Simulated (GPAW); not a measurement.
# Local fields in the dielectric function of NaF (Villiaumite)

Aim: the dielectric function of NaF (Villiaumite), with and without local fields.

Main program and level: GPAW 26.7.0; PBE and many-body steps on it, plane waves.

The database entry behind the starting cell differs from later determinations by our own check (0.1 to 0.3 % short, probably kX units), so it need not match the best structure at ambient conditions.

## Step 1: The starting structure

It takes space group Fm-3m (No. 225, cubic). The conventional cell has a = 4.620 Å, b = 4.620 Å, c = 4.620 Å, α = 90.00°, β = 90.00°, γ = 90.00°. Nearest to Na lie 6 F at 2.31 Å. Nearest to F lie 6 Na at 2.31 Å. Farther neighbours and most contacts between anions are not listed.

Structure file:

```xyz
2
Lattice="0.0000 2.3100 2.3100 2.3100 0.0000 2.3100 2.3100 2.3100 0.0000" Properties=species:S:1:pos:R:3 pbc="T T T"
Na    0.0000    0.0000    0.0000
F     2.3100    2.3100    2.3100
```

The cell and positions come from the Crystallography Open Database and are kept as given unless a step says otherwise.

## Step 2: Empty states on the mesh, 12×12×12 mesh, 32 bands

This step: GPAW 26.7.0; DFT, PBE, plane waves, PAW.

The sums over transitions need many empty states on a uniform mesh; this step solves for them.

File run.py:

```python
import json
import numpy as np
from gpaw.mpi import world
from gpaw import GPAW

calc = GPAW('gs.gpw').fixed_density(kpts={'size': (12, 12, 12), 'gamma': True},
    nbands=38,
    convergence={'bands': 32},
    txt='nscf.txt')
calc.write('full.gpw', mode='all')
res = {}
kpts = calc.get_ibz_k_points()
res['kpts'] = kpts
res['eigenvalues'] = [calc.get_eigenvalues(kpt=k) for k in range(len(kpts))]
res['n_electrons'] = calc.get_number_of_electrons()

if world.rank == 0:
    with open('result.json', 'w') as f:
        json.dump(res, f, default=lambda x: x.tolist())
```

Started as:

```sh
> mpirun -n 4 gpaw python run.py
```

Numbers of over 12 decimals in the logs are rounded to 6 here.

Log:

```text
Diagonalizing LCAO Hamiltonian
Converting LCAO to pw mode
convergence criteria:
- Maximum integral of absolute [eigenst]ate change: 4e-08 eV^2 / valence electron
maximum number of iterations: 100

SCF iterations
|iter     |     time |      energy | eigst |  dens |
|iter:   1|  |             | +3.67 |       |
|iter:   2|  |             | +2.01 |       |
|iter:   3|  |             | +0.52 |       |
[...]
|iter:  11|  |             | -6.22 |       |
|iter:  12|  |             | -7.00 |       |
|iter:  13|  |             | -7.73c|       |
SCF steps: 13
  __  _  _
 | _ |_)|_||  |
 |__||  | ||/\| - 26.7.0

Input parameters:
  mode=PW(ecut=600.0),
  convergence={'bands': 32},
  gpts=array([20, 20, 20]),
  kpts=MonkhorstPack(size=(12, 12, 12), gamma=True),
  maxiter=100,
  nbands=38,
  occupations=Occupations(name='fermi-dirac', width=0.001, fixmagmom=False),
  parallel={},
  xc=XC(name='PBE')
# Writing to full.gpw (mode='all')
  [... matrices ...]

timing:  # [seconds]
  Total: 0.100  # ━━━━━━━━━━━━━━━━━━━━━━━━━━━━━━━━━━━━━━━━━━━━━━━━━━━━━━━━━━━
```

The job ended after 16 s (4 MPI ranks of Intel Xeon 6975P-C (Granite Rapids), shared host; peak memory 0.7 GiB; 63 s of CPU time).

This step gave:

```yaml
gap: 6.378 eV
k_of_the_valence_top: 0, 0, 0
k_of_the_conduction_bottom: 0, 0, 0
least_direct_gap: 6.378 eV
k_points_computed: 72
lowest_point_of_the_top_converged_band_above_the_valence_top: 55.6650 eV
```

On this mesh the gap is 6.378 eV.

## Step 3: RPA response

The response function is computed on a frequency grid, with local fields up to the given cutoff.

This step: linear response, RPA, on PBE, plane waves, PAW.

File run.py:

```python
import json
import numpy as np
from gpaw.mpi import world
from gpaw.response.df import DielectricFunction

df = DielectricFunction('full.gpw',
    ecut=50,
    nbands=32,
    eta=0.2,
    frequencies={'type': 'nonlinear', 'domega0': 0.05, 'omega2': 10.0},
    intraband=False,
    txt='df.txt')
res = {'optical': {}, 'eels': []}
for d in 'x':
    y0, y = df.get_dielectric_function(direction=d, xc='RPA', filename=None)
    res['optical'][d] = [y0.real, y0.imag, y.real, y.imag]
res['w'] = df.get_frequencies()
for q_c in [[0.0833333333, 0, 0], [0.25, 0, 0], [0.5, 0, 0], [0.75, 0, 0], [1.25, 0, 0]]:
    res['eels'].append(df.get_eels_spectrum(q_c=q_c, xc='RPA', filename=None))

if world.rank == 0:
    with open('result.json', 'w') as f:
        json.dump(res, f, default=lambda x: x.tolist())
```

Started as:

```sh
> mpirun -n 4 gpaw python run.py
```

Log:

```text
Using integrator: PointIntegrator
NonLinearFrequencyDescriptor(from 0.000 to 82.956 eV, 375 points)
Nonperiodic BCs:  [False False False]
Using integrator: PointIntegrator
NonLinearFrequencyDescriptor(from 0.000 to 82.956 eV, 375 points)
Nonperiodic BCs:  [False False False]

Calculating chi0 body with:
    Ground state adapter containing:
    Number of spins: 1
    Number of kpoints: 1728
    Number of irreducible kpoints: 72
    Number of completely occupied states: 7
    Number of partially occupied states: 7
    Occupied states memory: 0.8544921875 M / cpu

    Linear response parametrization:
    q_c: [0.0, 0.0, 0.0]
    Number of frequency points: 375
    Planewave cutoff: 50.0
    Number of bands: 32
    Number of planewaves: 15
    Broadening (eta): 0.2
    comm.size: 4
    kncomm.size: 4
    blockcomm.size: 1

    Memory estimate of potentially large arrays:
        chi0_wGG: 1.287460 M / cpu
Integrating chi0 body.

Symmetries of q_c:
    Direct symmetries (Uq -> q): 48
    Indirect symmetries (TUq -> q): 0
In total 48 allowed symmetries.

  [... matrices ...]
72 groups of equivalent kpoints. 95.833333% reduction.

Integral kind: spectral function

Calculating chi0 optical extensions with:
    Ground state adapter containing:
    Number of spins: 1
    Number of kpoints: 1728
    Number of irreducible kpoints: 72
    Number of completely occupied states: 7
    Number of partially occupied states: 7
    Occupied states memory: 0.8544921875 M / cpu

    Linear response parametrization:
    Number of frequency points: 375
    Planewave cutoff: 50.0
    Number of bands: 32
    Number of planewaves: 15
    Broadening (eta): 0.2
Integrating chi0 head and wings.

Symmetries of q_c:
    Direct symmetries (Uq -> q): 48
    Indirect symmetries (TUq -> q): 0
In total 48 allowed symmetries.

  [... matrices ...]
72 groups of equivalent kpoints. 95.833333% reduction.

Integral kind: spectral function wings

Calculating chi0 body with:
    Ground state adapter containing:
    Number of spins: 1
    Number of kpoints: 1728
    Number of irreducible kpoints: 72
    Number of completely occupied states: 7
    Number of partially occupied states: 7
    Occupied states memory: 0.8544921875 M / cpu

    Linear response parametrization:
    q_c: [0.0833333333, 0.0, 0.0]
    Number of frequency points: 375
    Planewave cutoff: 50.0
    Number of bands: 32
    Number of planewaves: 15
    Broadening (eta): 0.2
    comm.size: 4
    kncomm.size: 4
    blockcomm.size: 1

    Memory estimate of potentially large arrays:
        chi0_wGG: 1.287460 M / cpu
Integrating chi0 body.

Symmetries of q_c:
    Direct symmetries (Uq -> q): 6
    Indirect symmetries (TUq -> q): 0
In total 6 allowed symmetries.

  [... matrices ...]
364 groups of equivalent kpoints. 78.935185% reduction.

Integral kind: spectral function

[... 4 further calls ...]
```

Elapsed: 20 s, on 4 MPI ranks; peak memory 0.92 GiB; 78 s of CPU time.

This step gave:

```
ε at zero frequency           : 1.774
the same without local fields : 1.847
```

The static value is 1.77.

The ε₂ has structure finer than the step of the table below, so its rows give means over 1 eV, whole bins alone (the curve runs from 0 to 39.8 eV). Peaks (eV: height): xx, no local fields 11.2: 1.08, 14.0: 1.82, 19.8: 1.12, 29.6: 0.514; xx, local fields 11.2: 0.974, 14.0: 1.45, 20.6: 0.991, 32.2: 0.440.

RPA, broadening 0.2 eV. The ε₂ by photon energy; means over each step:

```csv
photon energy (eV),"xx, no local fields","xx, local fields"
1,0.00215,0.00198
2,0.00461,0.00426
3,0.00787,0.00730
4,0.0130,0.0121
5,0.0240,0.0227
6,0.0899,0.0873
7,0.421,0.413
8,0.616,0.597
9,0.716,0.682
10,0.806,0.749
11,0.968,0.873
12,0.883,0.775
13,0.836,0.670
14,1.53,1.23
15,1.02,0.913
16,0.824,0.703
17,0.771,0.646
18,0.722,0.591
19,0.870,0.675
20,1.08,0.898
21,0.741,0.744
22,0.486,0.469
23,0.434,0.410
24,0.440,0.419
25,0.346,0.345
26,0.292,0.279
27,0.290,0.267
28,0.329,0.284
29,0.416,0.329
30,0.470,0.429
31,0.406,0.404
32,0.459,0.407
33,0.468,0.400
34,0.431,0.396
35,0.350,0.398
36,0.272,0.322
37,0.245,0.285
38,0.293,0.317
39,0.281,0.317
```

Optical limit, local fields. Table of loss function, xx by energy loss; read off at these points:

```csv
energy loss (eV),"loss function, xx"
0.0,0
1.0,6.2e-4
2.0,0.00131
3.0,0.00217
4.0,0.00341
5.0,0.00570
6.0,0.0139
7.0,0.0777
8.0,0.146
9.0,0.186
10.0,0.204
11.0,0.237
12.0,0.282
13.0,0.196
14.0,0.309
14.8,0.503
15.0,0.492
16.0,0.405
17.0,0.424
18.0,0.361
19.0,0.325
20.0,0.451
21.0,0.791
22.0,0.533
23.0,0.447
24.0,0.410
24.4,0.484
25.0,0.361
26.0,0.267
27.0,0.271
28.0,0.252
29.0,0.227
30.0,0.343
31.0,0.370
32.0,0.347
33.0,0.362
34.0,0.373
35.0,0.453
36.0,0.375
37.0,0.327
38.0,0.328
38.6,0.389
39.0,0.382
```

The -Im 1/eps(q) has structure finer than the step of the table below, so its rows give means over 1 eV, whole bins alone (the curve runs from 0 to 39.8 eV). Peaks (eV: height): q = 0.196 1/A 14.8: 0.490, 21.0: 0.760, 24.4: 0.472, 35.0: 0.441; q = 0.589 1/A 14.8: 0.424, 21.2: 0.632, 34.8: 0.446; q = 1.178 1/A 21.8: 0.433, 32.2: 0.425, 34.4: 0.445, 38.8: 0.413; q = 1.767 1/A 15.6: 0.186, 21.4: 0.287, 34.8: 0.407, 39.6: 0.394; q = 2.944 1/A 21.0: 0.0811, 32.0: 0.197, 35.4: 0.162, 39.6: 0.188.

RPA, local fields; q along the first reciprocal vector. The -Im 1/eps(q) by energy loss; means over each step:

```
energy loss (eV)  q = 0.196 1/A  q = 0.589 1/A  q = 1.178 1/A  q = 1.767 1/A  q = 2.944 1/A
               1         6.1e-4         5.1e-4         3.1e-4         1.7e-4         4.9e-5
               2        0.00128        0.00107         6.5e-4         3.5e-4         1.0e-4
               3        0.00212        0.00173        0.00103         5.4e-4         1.6e-4
               4        0.00333        0.00264        0.00150         7.7e-4         2.2e-4
               5        0.00558        0.00409        0.00213        0.00107         3.0e-4
               6         0.0157        0.00760        0.00316        0.00152         4.2e-4
               7         0.0766         0.0346        0.00579        0.00281         9.1e-4
               8          0.128         0.0999         0.0207        0.00739        0.00238
               9          0.161          0.139         0.0609         0.0159        0.00405
              10          0.186          0.166          0.101         0.0283        0.00612
              11          0.231          0.199          0.132         0.0455        0.00948
              12          0.269          0.246          0.155         0.0666         0.0136
              13          0.207          0.206          0.177         0.0802         0.0153
              14          0.318          0.333          0.261          0.133         0.0236
              15          0.469          0.410          0.260          0.172         0.0303
              16          0.397          0.355          0.254          0.163         0.0345
              17          0.377          0.324          0.216          0.121         0.0267
              18          0.340          0.303          0.195         0.0994         0.0220
              19          0.324          0.298          0.210          0.110         0.0261
              20          0.428          0.374          0.269          0.156         0.0447
              21          0.669          0.572          0.381          0.250         0.0740
              22          0.536          0.535          0.416          0.264         0.0669
              23          0.438          0.427          0.366          0.227         0.0612
              24          0.416          0.384          0.316          0.230         0.0669
              25          0.383          0.361          0.294          0.205         0.0530
              26          0.295          0.294          0.253          0.173         0.0403
              27          0.259          0.248          0.207          0.155         0.0411
              28          0.240          0.236          0.216          0.167         0.0536
              29          0.244          0.249          0.230          0.194         0.0705
              30          0.336          0.328          0.317          0.279          0.116
              31          0.361          0.374          0.389          0.347          0.161
              32          0.360          0.391          0.402          0.349          0.190
              33          0.377          0.394          0.387          0.357          0.149
              34          0.383          0.400          0.417          0.366          0.130
              35          0.426          0.435          0.435          0.389          0.154
              36          0.376          0.388          0.384          0.340          0.143
              37          0.324          0.335          0.352          0.317          0.128
              38          0.335          0.350          0.362          0.362          0.149
              39          0.380          0.383          0.395          0.381          0.177
```

## Step 4: ALDA response

This step: linear response, ALDA, on PBE, plane waves, PAW.

Changes to run.py since step 3:

```diff
@@ -14,7 +14,7 @@
 for d in 'x':
-    y0, y = df.get_dielectric_function(direction=d, xc='RPA', filename=None)
+    y0, y = df.get_dielectric_function(direction=d, xc='ALDA', filename=None)
     res['optical'][d] = [y0.real, y0.imag, y.real, y.imag]
 res['w'] = df.get_frequencies()
-for q_c in [[0.0833333333, 0, 0], [0.25, 0, 0], [0.5, 0, 0], [0.75, 0, 0], [1.25, 0, 0]]:
-    res['eels'].append(df.get_eels_spectrum(q_c=q_c, xc='RPA', filename=None))
+for q_c in [[0.5, 0, 0]]:
+    res['eels'].append(df.get_eels_spectrum(q_c=q_c, xc='ALDA', filename=None))
```

Started as:

```sh
> mpirun -n 4 gpaw python run.py
```

Log:

```text
Using integrator: PointIntegrator
NonLinearFrequencyDescriptor(from 0.000 to 82.956 eV, 375 points)
Nonperiodic BCs:  [False False False]
Using integrator: PointIntegrator
NonLinearFrequencyDescriptor(from 0.000 to 82.956 eV, 375 points)
Nonperiodic BCs:  [False False False]

Calculating chi0 body with:
    Ground state adapter containing:
    Number of spins: 1
    Number of kpoints: 1728
    Number of irreducible kpoints: 72
    Number of completely occupied states: 7
    Number of partially occupied states: 7
    Occupied states memory: 0.8544921875 M / cpu

    Linear response parametrization:
    q_c: [0.0, 0.0, 0.0]
    Number of frequency points: 375
    Planewave cutoff: 50.0
    Number of bands: 32
    Number of planewaves: 15
    Broadening (eta): 0.2
    comm.size: 4
    kncomm.size: 4
    blockcomm.size: 1

    Memory estimate of potentially large arrays:
        chi0_wGG: 1.287460 M / cpu
Integrating chi0 body.

Symmetries of q_c:
    Direct symmetries (Uq -> q): 48
    Indirect symmetries (TUq -> q): 0
In total 48 allowed symmetries.

  [... matrices ...]
72 groups of equivalent kpoints. 95.833333% reduction.

Integral kind: spectral function

Calculating chi0 optical extensions with:
    Ground state adapter containing:
    Number of spins: 1
    Number of kpoints: 1728
    Number of irreducible kpoints: 72
    Number of completely occupied states: 7
    Number of partially occupied states: 7
    Occupied states memory: 0.8544921875 M / cpu

    Linear response parametrization:
    Number of frequency points: 375
    Planewave cutoff: 50.0
    Number of bands: 32
    Number of planewaves: 15
    Broadening (eta): 0.2
Integrating chi0 head and wings.

Symmetries of q_c:
    Direct symmetries (Uq -> q): 48
    Indirect symmetries (TUq -> q): 0
[...]
(l,m)   max weight  avg weight  included
      (0,0)   1.00000000  0.99981496  yes
      (1,-1)  0.00000000  0.00000000  yes
      (1,0)   0.00000000  0.00000000  yes
[...]
In total: 0.999998 of the surface norm square is covered on average
      In total: 0.999998 of the surface norm square could be covered on average

    RSHE of atom 1
      (l,m)   max weight  avg weight  included
[...]
In total: 1.0 of the surface norm square is covered on average
      In total: 1.0 of the surface norm square could be covered on average

  [... matrices ...]

Calculating chi0 body with:
    Ground state adapter containing:
    Number of spins: 1
    Number of kpoints: 1728
    Number of irreducible kpoints: 72
    Number of completely occupied states: 7
    Number of partially occupied states: 7
    Occupied states memory: 0.8544921875 M / cpu

    Linear response parametrization:
    q_c: [0.5, 0.0, 0.0]
    Number of frequency points: 375
    Planewave cutoff: 50.0
    Number of bands: 32
    Number of planewaves: 22
    Broadening (eta): 0.2
    comm.size: 4
    kncomm.size: 4
    blockcomm.size: 1

    Memory estimate of potentially large arrays:
        chi0_wGG: 2.769470 M / cpu
Integrating chi0 body.

Symmetries of q_c:
    Direct symmetries (Uq -> q): 12
    Indirect symmetries (TUq -> q): 0
In total 12 allowed symmetries.

  [... matrices ...]
189 groups of equivalent kpoints. 89.0625% reduction.

Integral kind: spectral function

Calculating ALDA kernel
Calculating f(G)
    Calculating PAW corrections

    RSHE of atom 0
      (l,m)   max weight  avg weight  included
[...]
[... further lines of this kind ...]
      In total: 0.999998 of the surface norm square is covered on average
      In total: 0.999998 of the surface norm square could be covered on average

    RSHE of atom 1
      (l,m)   max weight  avg weight  included
[...]
(4,-2)  0.00000000  0.00000000  yes
      (4,-1)  0.00000000  0.00000000  yes
      In total: 1.0 of the surface norm square is covered on average
      In total: 1.0 of the surface norm square could be covered on average
```

Wall time 9.1 s (4 MPI ranks); peak memory 0.94 GiB.

Numbers from this step:

```yaml
eps_at_zero_frequency: 1.820
the_same_without_local_fields: 1.847
```

The static value is 1.82.

(Part 1 of 2 ends here.)

[Paths, hosts, dates, memory and timing lines, banners, echoed tables and standing remarks are left out of the program output.]

[Logs are printed without paths, hosts, clocks, repeated set-up lines and the standing remarks that a program may print on its own settings, such as how far it seeks lower states.]

[Runs of the session that timed out or met a known fault of the program may be left out.]

[Hosts, paths, dates, database ids (printed as entryN), source tags and the programs' standing remarks are cut or masked in the printed files.]
